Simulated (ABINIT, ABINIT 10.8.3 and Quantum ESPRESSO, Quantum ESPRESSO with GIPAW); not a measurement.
## Shieldings in CsH in space group Pm-3m from a nuclear dipole's orbital moment

Wanted: shieldings of CsH in space group Pm-3m from two unrelated programs, to see how far they agree.

Main program and level: ABINIT 10.8.3 and Quantum ESPRESSO with GIPAW; DFT, plane-wave PAW; levels as the steps name them.

## (1) The starting structure

It takes space group Pm-3m (No. 221, cubic). Conventional cell: a = 3.818 Å, b = 3.818 Å, c = 3.818 Å, α = 90.00°, β = 90.00°, γ = 90.00°. Cs has 8 H at 3.31 Å nearest. Nearest to H lie 8 Cs at 3.31 Å. Farther neighbours are not listed.

## (2) GIPAW: ground state

GIPAW goes first: it uses the crystal's symmetry and gives all sites in one run, so it is the cheaper road.

A patched development version of Quantum ESPRESSO; PAW files made with ld1.x from the pslibrary 1.0.0 recipes.

File scf.in:

```
&control
  calculation = 'scf'
  prefix = 'x'
  outdir = './tmp/'
  pseudo_dir = './'
/
&system
  ibrav = 0
  nat = 2
  ntyp = 2
  ecutwfc = 55
  ecutrho = 330
  nbnd = 7
/
&electrons
  conv_thr = 1.0d-10
  mixing_beta = 0.7
  electron_maxstep = 100
/
ATOMIC_SPECIES
  Cs 132.905 Cs.pbe-spnd-kjpaw_psl.1.0.0-gipaw.UPF
  H 1.008 H.pbe-kjpaw_psl.1.0.0-gipaw.UPF
CELL_PARAMETERS angstrom
  3.81840854 0.00000000 0.00000000
  0.00000000 3.81840854 0.00000000
  0.00000000 0.00000000 3.81840854
ATOMIC_POSITIONS crystal
  Cs 0.00000000 0.00000000 0.00000000
  H 0.50000000 0.50000000 0.50000000
K_POINTS automatic
  7 7 7 0 0 0
```

Command:

```console
> mpirun -np 8 pw.x -nk 8 -in scf.in > scf.out
```

Numbers of over 12 decimals in the logs are rounded to 6 here.

Output:

```text
using ibrav=0 with symmetry is DISCOURAGED, use correct ibrav instead

     bravais-lattice index     =            0
     lattice parameter (alat)  =       7.2157  a.u.
     unit-cell volume          =     375.7022 (a.u.)^3
     number of atoms/cell      =            2
     number of atomic types    =            2
     number of electrons       =        10.00
     number of Kohn-Sham states=            7
     kinetic-energy cutoff     =      55.0000  Ry
     charge density cutoff     =     330.0000  Ry
     scf convergence threshold =      1.0E-10
     mixing beta               =       0.7000
     number of iterations used =            8  plain     mixing
     Exchange-correlation= SLA-PW-PBX-PBC
                           (   1   4   3   4   0   0   0)
[...]
Cs                9.00   132.90500     Cs( 1.00)
     H                 1.00     1.00800     H ( 1.00)

     48 Sym. Ops., with inversion, found
[...]
number of k points=    20
[...]
Dense  grid:    38089 G-vectors     FFT dimensions: (  45,  45,  45)

     Smooth grid:    20719 G-vectors     FFT dimensions: (  36,  36,  36)

     Initial potential from superposition of free atoms

     starting charge       9.9593, renormalised to      10.0000
     Starting wfcs are    6 atomic +    1 random wfcs

     Self-consistent Calculation

     iteration #  1     ecut=    55.00 Ry     beta= 0.70
     Davidson diagonalization with overlap
     ethr =  1.00E-02,  avg # of iterations =  4.8

     total energy              =    -416.89170037 Ry
     estimated scf accuracy    <       0.15675827 Ry

     iteration #  2     ecut=    55.00 Ry     beta= 0.70
     Davidson diagonalization with overlap
     ethr =  1.57E-03,  avg # of iterations =  2.2

     total energy              =    -416.93250653 Ry
     estimated scf accuracy    <       0.01476112 Ry

     iteration #  3     ecut=    55.00 Ry     beta= 0.70
     Davidson diagonalization with overlap
     ethr =  1.48E-04,  avg # of iterations =  2.9

     total energy              =    -416.93501967 Ry
     estimated scf accuracy    <       0.00026591 Ry

[...]
total energy              =    -416.93510007 Ry
[...]
iteration # 11     ecut=    55.00 Ry     beta= 0.70
     Davidson diagonalization with overlap
     ethr =  8.68E-12,  avg # of iterations =  1.2

     total energy              =    -416.93510007 Ry
     estimated scf accuracy    <          3.6E-10 Ry

     iteration # 12     ecut=    55.00 Ry     beta= 0.70
     Davidson diagonalization with overlap
     ethr =  3.60E-12,  avg # of iterations =  1.9

     The highest empty levels of an scf can be off by 1 eV or more

     End of self-consistent calculation
     [one-electron energies left out]

     highest occupied, lowest unoccupied level (ev):     4.1714    7.2303

!    total energy              =    -416.93510007 Ry
     total all-electron energy =    -15575.103505 Ry
     estimated scf accuracy    <          3.1E-11 Ry

     The total energy is the sum of the following terms:
     one-electron contribution =      -3.61463433 Ry
     hartree contribution      =       5.67912883 Ry
     xc contribution           =     -21.85028119 Ry
     ewald contribution        =     -34.24361501 Ry
     one-center paw contrib.   =    -362.90569837 Ry

     convergence has been achieved in  12 iterations
[...]
JOB DONE.
```

Wall time 3.5 s (8 MPI ranks of Arm Neoverse V2, shared host); peak memory 0.66 GiB; 27 s of CPU time.

## (3) GIPAW: response

File nmr.in:

```
&inputgipaw
  job = 'nmr'
  prefix = 'x'
  tmp_dir = './tmp/'
  restart_mode = 'from_scratch'
  verbosity = 'low'
  q_gipaw = 0.01
  spline_ps = .true.
  conv_threshold = 1.0d-11
  use_nmr_macroscopic_shape = .false.
  pawproj(1) = .true.
  pawproj(2) = .true.
/
```

Command:

```console
> mpirun -np 8 gipaw.x -in nmr.in > nmr.out
```

Output:

```text
[banner, memory and clock lines left out]
[a note of our patched build left out]

     Parallelizing q-star over 1 images

     IMPORTANT: XC functional enforced from input :
     Exchange-correlation= PBE
                           (   1   4   3   4   0   0   0)
     Any further DFT definition will be discarded
     Please, verify this is what you really want

[...]
projs nearly linearly dependent: l=0  n1,n2= 1, 2  s=  0.99599729
[...]
projs nearly linearly dependent: l=0  n1,n2= 1, 2  s=  0.99968852
[...]
alpha_pv=     43.1441 eV

     spline_ps is .false., expect some extrapolation errors

     q-space interpolation up to    66.00 Rydberg

     GIPAW job: nmr
     NMR macroscopic correction: no
[...]
Computing the magnetic susceptibility     isolve=0    ethr=  0.1000E-10
     Starting from scratch
     k-point #    1 of    20      pool #  1    cpu time:       0.4
     ATTENTION: ik=   1  ibnd=  7  eigenvalues differ too much!
        11.5761      7.7871
     ATTENTION: ik=   1  ibnd=  7  eigenvalues differ too much!
        11.5761      7.7902
     ATTENTION: ik=   1  ibnd=  7  eigenvalues differ too much!
        11.5761      7.7902
     ATTENTION: ik=   1  ibnd=  7  eigenvalues differ too much!
        11.5761      7.7902
     ATTENTION: ik=   1  ibnd=  7  eigenvalues differ too much!
        11.5761      7.7902
     ATTENTION: ik=   1  ibnd=  7  eigenvalues differ too much!
        11.5761      7.7902
     ATTENTION: ik=   1  ibnd=  7  eigenvalues differ too much!
        11.5761      7.7902
[...]
ATTENTION: ik=  19  ibnd=  7  eigenvalues differ too much!
         9.0018      8.1056
     ATTENTION: ik=  19  ibnd=  7  eigenvalues differ too much!
         9.0018      8.0194
     ATTENTION: ik=  19  ibnd=  7  eigenvalues differ too much!
         9.0018      8.1961
     ATTENTION: ik=  19  ibnd=  7  eigenvalues differ too much!
         9.0018      8.0950
     ATTENTION: ik=  19  ibnd=  7  eigenvalues differ too much!
         9.0018      8.1224
     ATTENTION: ik=  19  ibnd=  7  eigenvalues differ too much!
         9.0018      8.0950
     ATTENTION: ik=  19  ibnd=  7  eigenvalues differ too much!
         9.0018      8.1224
[...]
End of magnetic susceptibility calculation

     f-sum rule (1st term):
           -11.9580          0.0000          0.0000
             0.0000        -11.9580          0.0000
             0.0000          0.0000        -11.9580

     f-sum rule (2nd term):
             0.1389          0.0000          0.0000
             0.0000          0.1389          0.0000
             0.0000          0.0000          0.1389

     f-sum rule (should be   -11.8195):
           -11.8191          0.0000          0.0000
             0.0000        -11.8191          0.0000
             0.0000          0.0000        -11.8191

[... susceptibilities left out ...]
     Contributions to the NMR chemical shifts: -------------------------------

     Macroscopic shape contribution in ppm:                    0.00
             0.0000          0.0000          0.0000
             0.0000          0.0000          0.0000
             0.0000          0.0000          0.0000

     Core contribution in ppm:

     Atom  1  Cs  pos: (  0.000000  0.000000  0.000000)  core sigma:        5984.74
     Atom  2  H   pos: (  0.500000  0.500000  0.500000)  core sigma:           0.00

     Bare contribution in ppm:

     Atom  1  Cs  pos: (  0.000000  0.000000  0.000000)  bare sigma:          93.48
[...]
Atom  2  H   pos: (  0.500000  0.500000  0.500000)  bare sigma:          17.17
[...]
Diamagnetic contribution in ppm:

     Atom  1  Cs  pos: (  0.000000  0.000000  0.000000)  dia sigma:         -22.69
[...]
Atom  2  H   pos: (  0.500000  0.500000  0.500000)  dia sigma:           0.88
[...]
Paramagnetic contribution in ppm:

     Atom  1  Cs  pos: (  0.000000  0.000000  0.000000)  para sigma:       -3173.22
[...]
Atom  2  H   pos: (  0.500000  0.500000  0.500000)  para sigma:           0.00
[...]
Paramagnetic US occ-occ contribution in ppm:

     Atom  1  Cs  pos: (  0.000000  0.000000  0.000000)  para_oo sigma:           0.02
[...]
Atom  2  H   pos: (  0.500000  0.500000  0.500000)  para_oo sigma:           0.00
[...]
Paramagnetic US L_R Q_R contribution in ppm:

     Atom  1  Cs  pos: (  0.000000  0.000000  0.000000)  para_lq sigma:        2594.85
[...]
Atom  2  H   pos: (  0.500000  0.500000  0.500000)  para_lq sigma:           0.00
[...]
Total NMR chemical shifts in ppm: ---------------------------------------
     (adopting the Simpson convention for anisotropy and asymmetry)-----------

     Atom  1  Cs  pos: (  0.000000  0.000000  0.000000)  Total sigma:        5477.17
[...]
Cs      1    anisotropy:      0.00    eta:    0.0000
[...]
Atom  2  H   pos: (  0.500000  0.500000  0.500000)  Total sigma:          18.05
[...]
H       2    anisotropy:     -0.00    eta:    0.0000
[...]
```

Run time: 16 s. Hardware: 8 MPI ranks; peak memory 0.45 GiB; 2 min of CPU time.

(Part 1 of 2 ends here.)

[Banner, clock, file and dataset-listing lines were taken out of the logs.]

[Logs are printed without paths, hosts, clocks, repeated set-up lines and the standing remarks that a program may print on its own settings, such as how far it seeks lower states.]

[Hosts, paths, dates, database ids (printed as entryN), source tags and the programs' standing remarks are cut or masked in the printed files.]

[This study's Quantum ESPRESSO runs used a patched development version (8.0dev).]
